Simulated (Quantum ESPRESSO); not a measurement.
## Monolayer Al2O3: surface electronic structure

Wanted: the bands by layer, the work function or ionisation potential, and valence spectra of monolayer Al2O3.

Main program and level: Quantum ESPRESSO 7.5; DFT, PBEsol, plane waves, ultrasoft GBRV pseudopotentials, scalar-relativistic, in the first sound run; inputs show where later runs differ.

### Step 1. The structure

It takes space group P-6m2 (No. 187, hexagonal). The conventional cell has a = 2.884 Å, b = 2.884 Å, c = 9.337 Å, α = 90.00°, β = 90.00°, γ = 120.00°. Nearest to Al lie 6 O at 1.80 to 2.18 Å. Nearest to O lie 3 Al at 1.80 Å. Nearest to O lie 6 Al at 2.18 Å. Farther neighbours and most contacts between anions are not listed.

### Step 2. The crystal that the slab is cut from

The crystal itself, as given and without relaxation, is the reference for what the surface changes.

scf.in reads:

```
&control
  calculation = 'scf'
  prefix = 'pes'
  outdir = './tmp'
  pseudo_dir = './pp'
  tprnfor = .true.
  tstress = .true.
/
&system
  ibrav = 0
  nat = 5
  ntyp = 2
  ecutwfc = 40.0
  ecutrho = 200.0
  occupations = 'smearing'
  nbnd = 16
  smearing = 'fd'
  degauss = 0.00147
/
&electrons
  conv_thr = 5e-09
  mixing_beta = 0.5
  electron_maxstep = 120
/
ATOMIC_SPECIES
Al 26.9815 al_pbesol_v1.uspp.F.UPF
O 15.9990 o_pbesol_v1.2.uspp.F.UPF
CELL_PARAMETERS angstrom
 2.884324948 0.000000000 0.000000000
 -1.442162474 2.497898678 0.000000000
 0.000000000 0.000000000 9.336754460
ATOMIC_POSITIONS crystal
Al 0.000000000 0.000000000 0.850007670
Al 0.000000000 0.000000000 0.149992330
O 0.333333333 0.666666667 0.777683080
O 0.666666667 0.333333333 0.000000000
O 0.333333333 0.666666667 0.222316920
K_POINTS automatic
12 12 4 0 0 0
```

Started as:

```console
OMP_NUM_THREADS=1 mpirun -n 8 pw.x -nk 8 -in scf.in > scf.out
```

Log:

```text
Program PWSCF v.7.5 starts

     This program is part of the open-source Quantum ESPRESSO suite
     for quantum simulation of materials; please cite
         "P. Giannozzi et al., J. Phys.:Condens. Matter 21 395502 (2009);
         "P. Giannozzi et al., J. Phys.:Condens. Matter 29 465901 (2017);
         "P. Giannozzi et al., J. Chem. Phys. 152 154105 (2020);
          URL
     in publications or presentations arising from this work. More details at

     Parallel version (MPI & OpenMP), running on       8 processor cores
     Number of MPI processes:                 8
     Threads/MPI process:                     1

     MPI processes distributed on     1 nodes
     268350 MiB available memory on the printing compute node when the environment starts

     Current dimensions of program PWSCF are:
     Max number of different atomic species (ntypx) = 10
     Max number of k-points (npk) =  40000
     Max angular momentum in pseudopotentials (lmaxx) =  4
     Message from routine setup:
     using ibrav=0 with symmetry is DISCOURAGED, use correct ibrav instead

     K-points division:     npool     =       8
     Subspace diagonalization in iterative solution of the eigenvalue problem:
     a serial algorithm will be used

     G-vector sticks info
     --------------------
     sticks:   dense  smooth     PW     G-vecs:    dense   smooth      PW
     Sum         421     313    109                21751    15443    2763

     Using Slab Decomposition

     bravais-lattice index     =            0
     lattice parameter (alat)  =       5.4506  a.u.
     unit-cell volume          =     453.9537 (a.u.)^3
     number of atoms/cell      =            5
     number of atomic types    =            2
     number of electrons       =        24.00
     number of Kohn-Sham states=           16
     kinetic-energy cutoff     =      40.0000  Ry
     charge density cutoff     =     200.0000  Ry
     scf convergence threshold =      5.0E-09
     mixing beta               =       0.5000
     number of iterations used =            8  plain     mixing
     Exchange-correlation= SLA  PW   PSX  PSC
                           (   1   4  10   8   0   0   0)

     celldm(1)=   5.450584  celldm(2)=   0.000000  celldm(3)=   0.000000
     celldm(4)=   0.000000  celldm(5)=   0.000000  celldm(6)=   0.000000

     crystal axes: (cart. coord. in units of alat)
               a(1) = (   1.000000   0.000000   0.000000 )
               a(2) = (  -0.500000   0.866025   0.000000 )
               a(3) = (   0.000000   0.000000   3.237067 )

     reciprocal axes: (cart. coord. in units 2 pi/alat)
               b(1) = (  1.000000  0.577350 -0.000000 )
               b(2) = (  0.000000  1.154701  0.000000 )
               b(3) = (  0.000000 -0.000000  0.308922 )

     PseudoPot. # 1 for Al read from file:
     ./pp/al_pbesol_v1.uspp.F.UPF
     Pseudo is Ultrasoft + core correction, Zval =  3.0
     Generated by new atomic code, or converted to UPF format
     Using radial grid of  893 points,  3 beta functions with:
                l(1) =   0
                l(2) =   1
                l(3) =   2
     Q(r) pseudized with  8 coefficients,  rinner =    0.900   0.900   0.900
                                                       0.900   0.900

     PseudoPot. # 2 for O  read from file:
     ./pp/o_pbesol_v1.2.uspp.F.UPF
     Pseudo is Ultrasoft + core correction, Zval =  6.0
     Generated by new atomic code, or converted to UPF format
     Using radial grid of  737 points,  5 beta functions with:
                l(1) =   0
                l(2) =   0
                l(3) =   1
                l(4) =   1
                l(5) =   2
     Q(r) pseudized with  8 coefficients,  rinner =    0.900   0.900   0.900
                                                       0.900   0.900

     atomic species   valence    mass     pseudopotential
     Al                3.00    26.98150     Al( 1.00)
     O                 6.00    15.99900     O ( 1.00)

     12 Sym. Ops. (no inversion) found

   Cartesian axes

     site n.     atom                  positions (alat units)
         1        Al     tau(   1) = (   0.0000000   0.0000000   2.7515322  )
         2        Al     tau(   2) = (   0.0000000   0.0000000   0.4855353  )
         3        O      tau(   3) = (  -0.0000000   0.5773503   2.5174126  )
         4        O      tau(   4) = (   0.5000000   0.2886751   0.0000000  )
         5        O      tau(   5) = (  -0.0000000   0.5773503   0.7196549  )

     number of k points=    57  Fermi-Dirac smearing, width (Ry)=  0.0015
                       cart. coord. in units 2pi/alat
        k(    1) = (   0.0000000   0.0000000   0.0000000), wk =   0.0034722
        k(    2) = (   0.0000000   0.0000000   0.0772304), wk =   0.0069444
        k(    3) = (   0.0000000   0.0000000  -0.1544608), wk =   0.0034722
        k(    4) = (   0.0000000   0.0962250   0.0000000), wk =   0.0208333
        k(    5) = (   0.0000000   0.0962250   0.0772304), wk =   0.0416667
        k(    6) = (   0.0000000   0.0962250  -0.1544608), wk =   0.0208333
        k(    7) = (   0.0000000   0.1924501   0.0000000), wk =   0.0208333
        k(    8) = (   0.0000000   0.1924501   0.0772304), wk =   0.0416667
        k(    9) = (   0.0000000   0.1924501  -0.1544608), wk =   0.0208333
        k(   10) = (   0.0000000   0.2886751   0.0000000), wk =   0.0208333
        k(   11) = (   0.0000000   0.2886751   0.0772304), wk =   0.0416667
        k(   12) = (   0.0000000   0.2886751  -0.1544608), wk =   0.0208333
        k(   13) = (   0.0000000   0.3849002   0.0000000), wk =   0.0208333
        k(   14) = (   0.0000000   0.3849002   0.0772304), wk =   0.0416667
        k(   15) = (   0.0000000   0.3849002  -0.1544608), wk =   0.0208333
        k(   16) = (   0.0000000   0.4811252   0.0000000), wk =   0.0208333
[...]
k(   50) = (   0.2500000   0.4330127   0.0772304), wk =   0.0416667
        k(   51) = (   0.2500000   0.4330127  -0.1544608), wk =   0.0208333
        k(   52) = (   0.2500000   0.5292377   0.0000000), wk =   0.0416667
        k(   53) = (   0.2500000   0.5292377   0.0772304), wk =   0.0833333
        k(   54) = (   0.2500000   0.5292377  -0.1544608), wk =   0.0416667
        k(   55) = (   0.3333333   0.5773503   0.0000000), wk =   0.0069444
        k(   56) = (   0.3333333   0.5773503   0.0772304), wk =   0.0138889
        k(   57) = (   0.3333333   0.5773503  -0.1544608), wk =   0.0069444

     Dense  grid:    21751 G-vectors     FFT dimensions: (  25,  25,  80)

     Smooth grid:    15443 G-vectors     FFT dimensions: (  24,  24,  72)

[...]
iteration #  9     ecut=    40.00 Ry     beta= 0.50
     Davidson diagonalization with overlap
     ethr =  1.48E-09,  avg # of iterations =  2.0

     total cpu time spent up to now is        3.8 secs

     total energy              =    -110.61857037 Ry
     estimated scf accuracy    <       0.00000006 Ry

     iteration # 10     ecut=    40.00 Ry     beta= 0.50
     Davidson diagonalization with overlap
     ethr =  2.61E-10,  avg # of iterations =  2.0

     total cpu time spent up to now is        4.1 secs

     End of self-consistent calculation

          k = 0.0000 0.0000 0.0000 (  1979 PWs)   bands (ev):

   -16.8389 -15.8192 -14.5856  -3.2081  -0.3433   0.3415   0.3415   0.5553
     0.5553   1.2835   1.2835   1.5601   6.5638   9.2036   9.5126  10.9373

          k = 0.0000 0.0000 0.0772 (  1974 PWs)   bands (ev):

   -16.8389 -15.8194 -14.5855  -3.2108  -0.3273   0.3415   0.3415   0.5552
     0.5552   1.2836   1.2836   1.5371   6.6255   8.9696   9.6079  11.0976

          k = 0.0000 0.0000-0.1545 (  2004 PWs)   bands (ev):

   -16.8388 -15.8196 -14.5853  -3.2135  -0.3110   0.3416   0.3416   0.5552
     0.5552   1.2835   1.2835   1.5139   6.6921   8.7938   9.6495  11.2560

          k = 0.0000 0.0962 0.0000 (  1969 PWs)   bands (ev):

   -16.7530 -15.7538 -14.5515  -3.1559  -0.5395   0.1306   0.1739   0.2492
     0.4999   1.0298   1.2627   1.6937   6.9787   9.4219   9.7620  11.1560

          k = 0.0000 0.0962 0.0772 (  1976 PWs)   bands (ev):

   -16.7529 -15.7540 -14.5514  -3.1583  -0.5286   0.1320   0.1707   0.2493
     0.4999   1.0339   1.2627   1.6758   7.0384   9.1684   9.8934  11.3055

          k = 0.0000 0.0962-0.1545 (  1970 PWs)   bands (ev):

   -16.7529 -15.7542 -14.5513  -3.1607  -0.5176   0.1337   0.1671   0.2493
     0.4999   1.0382   1.2627   1.6577   7.1037   8.9848   9.9538  11.4600

          k = 0.0000 0.1925 0.0000 (  1967 PWs)   bands (ev):

   -16.5045 -15.5690 -14.4621  -3.0508  -1.2494  -0.5289  -0.4652   0.0183
     0.3530   0.7953   1.1921   1.7956   7.8937   9.9120  10.3548  11.7246

          k = 0.0000 0.1925 0.0772 (  1960 PWs)   bands (ev):

   -16.5044 -15.5692 -14.4619  -3.0522  -1.2459  -0.5340  -0.4634   0.0183
     0.3529   0.8059   1.1922   1.7832   7.9446   9.6580  10.5484  11.8265

          k = 0.0000 0.1925-0.1545 (  1960 PWs)   bands (ev):

[...]
k = 0.0000 0.2887 0.0000 (  1946 PWs)   bands (ev):

[...]
k = 0.0000 0.2887 0.0772 (  1946 PWs)   bands (ev):

[...]
k = 0.0000 0.2887-0.1545 (  1940 PWs)   bands (ev):

[...]
k = 0.0000 0.3849 0.0000 (  1940 PWs)   bands (ev):

[...]
k = 0.0000 0.3849 0.0772 (  1945 PWs)   bands (ev):

[...]
k = 0.0000 0.3849-0.1545 (  1928 PWs)   bands (ev):

[...]
k = 0.0000 0.4811 0.0000 (  1922 PWs)   bands (ev):

[...]
k = 0.0000 0.4811 0.0772 (  1924 PWs)   bands (ev):

[...]
k = 0.0000 0.4811-0.1545 (  1920 PWs)   bands (ev):

[...]
k = 0.0000-0.5774 0.0000 (  1912 PWs)   bands (ev):

[...]
k = 0.0000-0.5774 0.0772 (  1916 PWs)   bands (ev):

[...]
k = 0.0000-0.5774-0.1545 (  1908 PWs)   bands (ev):

[...]
k = 0.0833 0.1443 0.0000 (  1965 PWs)   bands (ev):

[...]
k = 0.0833 0.1443 0.0772 (  1972 PWs)   bands (ev):

[...]
k = 0.0833 0.1443-0.1545 (  1964 PWs)   bands (ev):

[...]
k = 0.0833 0.2406 0.0000 (  1952 PWs)   bands (ev):

[...]
k = 0.0833 0.2406 0.0772 (  1945 PWs)   bands (ev):

[...]
k = 0.0833 0.2406-0.1545 (  1944 PWs)   bands (ev):

[...]
k = 0.0833 0.3368-0.1545 (  1936 PWs)   bands (ev):

[...]
k = 0.0833 0.4330-0.1545 (  1934 PWs)   bands (ev):

[...]
k = 0.0833 0.5292-0.1545 (  1926 PWs)   bands (ev):

[...]
k = 0.1667 0.2887-0.1545 (  1942 PWs)   bands (ev):

[...]
k = 0.1667 0.3849-0.1545 (  1946 PWs)   bands (ev):

[...]
k = 0.1667 0.4811-0.1545 (  1934 PWs)   bands (ev):

[...]
k = 0.1667 0.5774 0.0000 (  1924 PWs)   bands (ev):

[...]
k = 0.1667 0.5774 0.0772 (  1928 PWs)   bands (ev):

[...]
k = 0.1667 0.5774-0.1545 (  1934 PWs)   bands (ev):

[...]
k = 0.2500 0.4330 0.0000 (  1921 PWs)   bands (ev):

[...]
k = 0.2500 0.4330 0.0772 (  1940 PWs)   bands (ev):

[...]
k = 0.2500 0.4330-0.1545 (  1930 PWs)   bands (ev):

[...]
k = 0.2500 0.5292 0.0000 (  1932 PWs)   bands (ev):

[...]
k = 0.2500 0.5292 0.0772 (  1938 PWs)   bands (ev):

[...]
k = 0.2500 0.5292-0.1545 (  1938 PWs)   bands (ev):

   -14.7878 -14.5858 -14.3914  -3.7418  -3.5093  -2.3707  -1.8958  -1.8955
    -0.7114   0.2116   0.9222   1.7126  11.0276  11.2077  12.2392  13.3782

          k = 0.3333 0.5774 0.0000 (  1932 PWs)   bands (ev):

   -14.5775 -14.5431 -14.5208  -3.7094  -3.3315  -2.3138  -2.2633  -2.0648
    -1.0583   0.5188   0.6782   1.7634  11.1961  11.3310  12.3904  14.1129

          k = 0.3333 0.5774 0.0772 (  1935 PWs)   bands (ev):

   -14.5774 -14.5432 -14.5208  -3.7092  -3.3317  -2.3134  -2.2639  -2.0643
    -1.0578   0.5184   0.6747   1.7671  11.1868  11.3319  12.3909  14.1277

          k = 0.3333 0.5774-0.1545 (  1956 PWs)   bands (ev):

   -14.5774 -14.5433 -14.5208  -3.7091  -3.3319  -2.3130  -2.2644  -2.0638
    -1.0572   0.5179   0.6712   1.7708  11.1776  11.3326  12.3914  14.1424

     the Fermi energy is     2.5744 ev

!    total energy              =    -110.61857038 Ry
     estimated scf accuracy    <          8.8E-10 Ry
     smearing contrib. (-TS)   =       0.00000000 Ry
     internal energy E=F+TS    =    -110.61857038 Ry

     The total energy is F=E-TS. E is the sum of the following terms:
     one-electron contribution =    -137.03618354 Ry
     hartree contribution      =      81.01641262 Ry
     xc contribution           =     -30.64970157 Ry
     ewald contribution        =     -23.94909788 Ry

     convergence has been achieved in  10 iterations

     Forces acting on atoms (cartesian axes, Ry/au):

     atom    1 type  1   force =     0.00000000    0.00000000    0.00545948
     atom    2 type  1   force =     0.00000000    0.00000000   -0.00545948
     atom    3 type  2   force =    -0.00000000   -0.00000000    0.00282989
     atom    4 type  2   force =     0.00000000    0.00000000    0.00000000
     atom    5 type  2   force =     0.00000000    0.00000000   -0.00282989

     Total force =     0.008696     Total SCF correction =     0.000092

     Computing stress (Cartesian axis) and pressure

          total   stress  (Ry/bohr**3)                   (kbar)     P=      -23.46
  -0.00018119   0.00000000   0.00000000          -26.65        0.00        0.00
   0.00000000  -0.00018119   0.00000000            0.00      -26.65        0.00
   0.00000000   0.00000000  -0.00011613            0.00        0.00      -17.08

     XML data file, charge density, pseudopotentials, collected wavefunctions

     Called by init_run:

     Called by electrons:

     Called by c_bands:

     Called by *egterg:

     Called by h_psi:
                                        0.00s GPU  (     275 calls)

     General routines

     Parallel routines

=------------------------------------------------------------------------------=
   JOB DONE.
=------------------------------------------------------------------------------=
```

The job ended after 4.9 s (8 MPI ranks of Arm Neoverse V2, shared host).

This step gave:

```yaml
free_energy: -1505.0423 eV
fermi_energy: 2.574 eV
pressure: -2.346 GPa
gap_on_the_k_mesh: 4.768 eV
```

At this level the gap is 4.77 eV on the k-mesh of the self-consistent run, which can miss the band edges.

(Part 1 of 8 ends here.)

[Logs are printed without paths, hosts, clocks, repeated set-up lines and the standing remarks that a program may print on its own settings, such as how far it seeks lower states.]

[Hosts, paths, dates, database ids (printed as entryN), source tags and the programs' standing remarks are cut or masked in the printed files.]

[Maps of the electrostatic potential energy from the unnamed code leave out the sawtooth potential of an applied field or a dipole correction, so their vacuum need not be flat; work functions include it.]
